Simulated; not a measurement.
**BaZrS3 (Pnma): a many-body input that goes wrong, and its mend**

A first try at the G0W0 gap of BaZrS3 (Pnma), what the program said, and an input that works.

Program: an electronic-structure code. Level of theory: G0W0 on PBE, plane waves, PAW. Results are calculated unless marked as measured.

## 1. The structure

The structure is orthorhombic, space group Pnma (No. 62). Conventional cell: a = 7.054 Å, b = 9.974 Å, c = 7.061 Å, α = 90.00°, β = 90.00°, γ = 90.00°. Nearest to Ba lie 10 S at 3.14 to 3.96 Å. Zr has 6 S at 2.54 to 2.55 Å nearest. Nearest to S lie 2 Zr at 2.54 Å and 4 Ba at 3.14 to 3.96 Å. Nearest to S lie 2 Zr at 2.55 Å and 3 Ba at 3.15 to 3.44 Å. Farther neighbours and most contacts between anions are not listed.

Geometry: measured lattice cell, ions relaxed with PBE; the structure entry is the Materials Project's. The runs that relaxed it are not among those shown. Spin-orbit coupling is left out unless a step names it. The default PAW set here is soft_2. Its files were made with PBE.

## 2. First try

input.yaml

```yaml
crystal:
  lattice:
    - [7.054, 0.0, 0.0]
    - [0.0, 9.9736, 0.0]
    - [0.0, 0.0, 7.061]
  atoms:
    - { symbol: Ba, position: [0.0467139228, 0.25, 0.0083856206] }
    - { symbol: Ba, position: [0.4532860772, 0.75, 0.5083856206] }
    - { symbol: Ba, position: [0.5467139228, 0.25, 0.4916143794] }
    - { symbol: Ba, position: [0.9532860772, 0.75, 0.9916143794] }
    - { symbol: Zr, position: [0.0, 0.0, 0.5] }
    - { symbol: Zr, position: [0.5, 0.0, 0.0] }
    - { symbol: Zr, position: [0.5, 0.5, 0.0] }
    - { symbol: Zr, position: [0.0, 0.5, 0.5] }
    - { symbol: S, position: [0.9940911329, 0.25, 0.5669055681] }
    - { symbol: S, position: [0.5059088671, 0.75, 0.0669055681] }
    - { symbol: S, position: [0.4940911329, 0.25, 0.9330944319] }
    - { symbol: S, position: [0.0059088671, 0.75, 0.4330944319] }
    - { symbol: S, position: [0.2103586645, 0.9652862086, 0.7887166129] }
    - { symbol: S, position: [0.2896413355, 0.0347137914, 0.2887166129] }
    - { symbol: S, position: [0.7103586645, 0.5347137914, 0.7112833871] }
    - { symbol: S, position: [0.7896413355, 0.4652862086, 0.2112833871] }
    - { symbol: S, position: [0.7896413355, 0.0347137914, 0.2112833871] }
    - { symbol: S, position: [0.7103586645, 0.9652862086, 0.7112833871] }
    - { symbol: S, position: [0.2896413355, 0.4652862086, 0.2887166129] }
    - { symbol: S, position: [0.2103586645, 0.5347137914, 0.7887166129] }
kpoints:
  mp_grid: { grid: [2, 2, 2] }
hamiltonian:
  xc: pbe
scf:
  occupations: { method: fixed }
gw:
  n_empty_bands: 524
  ecut_chi: 60
  qp_bands: [v2, c2]
  qp_kpoints: [[0.137, 0.291, 0]]
  screening: { model: contour_deformation }
```

Launch:

```console
$ dft run input.yaml --threads 32 --pin off --max-ram 129024MiB --backend cuda --events-out ev --progress --plain --runs-dir out --devices 1 --max-vram 157GiB  # rebuilt from the run's record
```

Numbers of over 12 decimals in the logs are rounded to 6 here.

Log:

```text
Error: invalid value for `gw.qp_kpoints`: the listed point [0.137, 0.291, 0.0] is no point of the k-mesh [2, 2, 2] (kpoints.mp_grid); the nearest is [0.0, 0.5, 0.0]
```

The job ended after 0.05 s (32 threads of Arm Neoverse V2, shared host; peak memory 0.053 GiB).

Q: What is the fault?

The input was rejected at the start.

The program's message: “Error: invalid value for `gw.qp_kpoints`: the listed point [0.137, 0.291, 0.0] is no point of the k-mesh [2, 2, 2] (kpoints.mp_grid); the nearest is [0.0, 0.5, 0.0]”

The fault: point off the mesh. Quasiparticle levels are computed on points of the mesh alone.

## 3. A better input

Now the one-shot GW correction: screening in the RPA, then the self-energy of the levels asked for.

Changes to input.yaml since step 2:

```diff
@@ -33,6 +33,6 @@
 gw:
-  n_empty_bands: 524
-  ecut_chi: 60
+  n_empty_bands: 689
+  ecut_chi: 72
   qp_bands: [v2, c2]
-  qp_kpoints: [[0.137, 0.291, 0]]
+  qp_kpoints: band_edges
   screening: { model: contour_deformation }
```

Log:

```text
GPUs: using 1 of 1 available (devices: 1).
[...]
device memory: the entry about to start is reckoned to put 12.1 GiB on a device that reports 182.5 GiB free (of which the cap on the GPU budget leaves the run 157.0 GiB)
GPU FFT provider: cuFFT
GPU libraries: cuBLAS 13.8.1, cuFFT 12.4.0, cuSOLVER 12.3.2
GPU matrix products: emulated (plane waves: as basis.precision tells), large ones in fixed point in workspaces of 1.00 GiB
Crystal: 20 atoms, lattice volume = 496.768 Å³
Basis set: ecut = 420 eV, 9753 PW (Γ)
Bands: 100, of which v1, the nominal top of the filled ones, is band 80 counted from 1 (79 counted from 0)
Symmetry: 8 space group operations
[...]
k-points: 8
[...]
GPU buffer pool allocated for 165888 grid points (all kernels)
GPU transforms: local potential and band sums: pruned to the plane-wave sphere, on 48×72×48
[...]
0    79      7.4117   -18.1632     2.2684   -15.7082  0.7289     7.2240     7.2250  root
     0    80      7.4729   -18.2916     2.3542   -15.7441  0.7270     7.2784     7.2796  root
     0    81      8.4470    -9.5662    -4.2586   -14.3638  0.7447     8.9958     8.9860  root
     0    82      8.5037   -10.0372    -4.1169   -14.6801  0.7400     9.0391     9.0297  root
     1    79      7.1696   -17.6055     2.4468   -14.9277  0.7165     6.9367     6.9386  root
     1    80      7.1696   -17.6055     2.4468   -14.9277  0.7165     6.9367     6.9386  root
     1    81      9.5095   -10.4590    -4.4481   -15.4776  0.7262    10.0941    10.0801  root
     1    82      9.5095   -10.4590    -4.4481   -15.4776  0.7262    10.0941    10.0801  root
[...]
7    79      7.0596   -17.4520     2.4621   -14.7556  0.7151     6.8233     6.8254  root
     7    80      7.0596   -17.4520     2.4621   -14.7556  0.7151     6.8233     6.8254  root
     7    81      9.5789   -10.6114    -4.4877   -15.6799  0.7255    10.1757    10.1598  root
     7    82      9.5789   -10.6114    -4.4877   -15.6799  0.7255    10.1757    10.1598  root
[key lines of the parts left out:]
SCF converged after 6 iterations
Free energy (F): -51395.116155 eV
Fermi energy:    7.472871 eV
```

Run time: 10 s. Hardware: 1 × NVIDIA GB200 with 32 threads; peak memory 3.3 GiB; 36 s of CPU time.

Reading the cycles: dr2 is the Hartree energy of the density residual (eV), the measure of convergence; HF is the Harris–Foulkes estimate of the energy, which meets the free energy F at convergence.

This step gave:

| Quantity | Value |
| --- | --- |
| bands summed | 769 |
| RPA ε∞ on this mesh (eigenvalues) | 11.59, 12.67, 14.73 |
| plane waves in the screening matrix | 673 |
| q-points in the mesh | 8 |
| G0W0 gap on the mesh | 1.706 eV |
| k of the valence top | 0, 0, 0 |
| k of the conduction bottom | 0, 0, 0 |
| starting gap on the mesh | 0.9741 eV |
| Z at the valence top | 0.7270 |
| Z at the conduction bottom | 0.7447 |
| least direct G0W0 gap on the computed points | 1.706 eV |

The gap on the mesh goes from 0.97 eV to 1.71 eV, a correction of +0.73 eV. Between the two edge states, bare exchange in place of the xc potential would open the gap by 7.35 eV, and correlation takes back 6.61 eV.

## 4. Results

* first try: refused after 0.05 s
* better run: G0W0 gap on the mesh 1.71 eV (2×2×2 mesh, 689 empty bands, screening to 72 eV)

What this shows: The second run differs in: empty bands, screening cutoff (eV) and points asked. Bands and cutoff are finite, so the gap is not at the basis limit. The miss can reach some tenths of an eV and take either sign; the mesh is an error of its own. The 2×2×2 mesh is coarse for this cell (its supercell is 14 Å along the shortest edge). The RPA ε∞ on it, from the PBE start, is 11.59, 12.67 and 14.73; such meshes misread the long-range screening, most where the gap is narrow. The many-body steps are scalar-relativistic: spin-orbit coupling is not in them.

[Paths, hosts, dates, memory and timing lines, banners, echoed tables and standing remarks are left out of the program output.]

[Logs are printed without paths, hosts, clocks, repeated set-up lines and the standing remarks that a program may print on its own settings, such as how far it seeks lower states.]

[Runs of the session that timed out or met a known fault of the program may be left out.]

[Cells called generated may have been cut or substituted from an entry of the Crystallography Open Database or the Materials Project.]

[Hosts, paths, dates, database ids (printed as entryN), source tags and the programs' standing remarks are cut or masked in the printed files.]
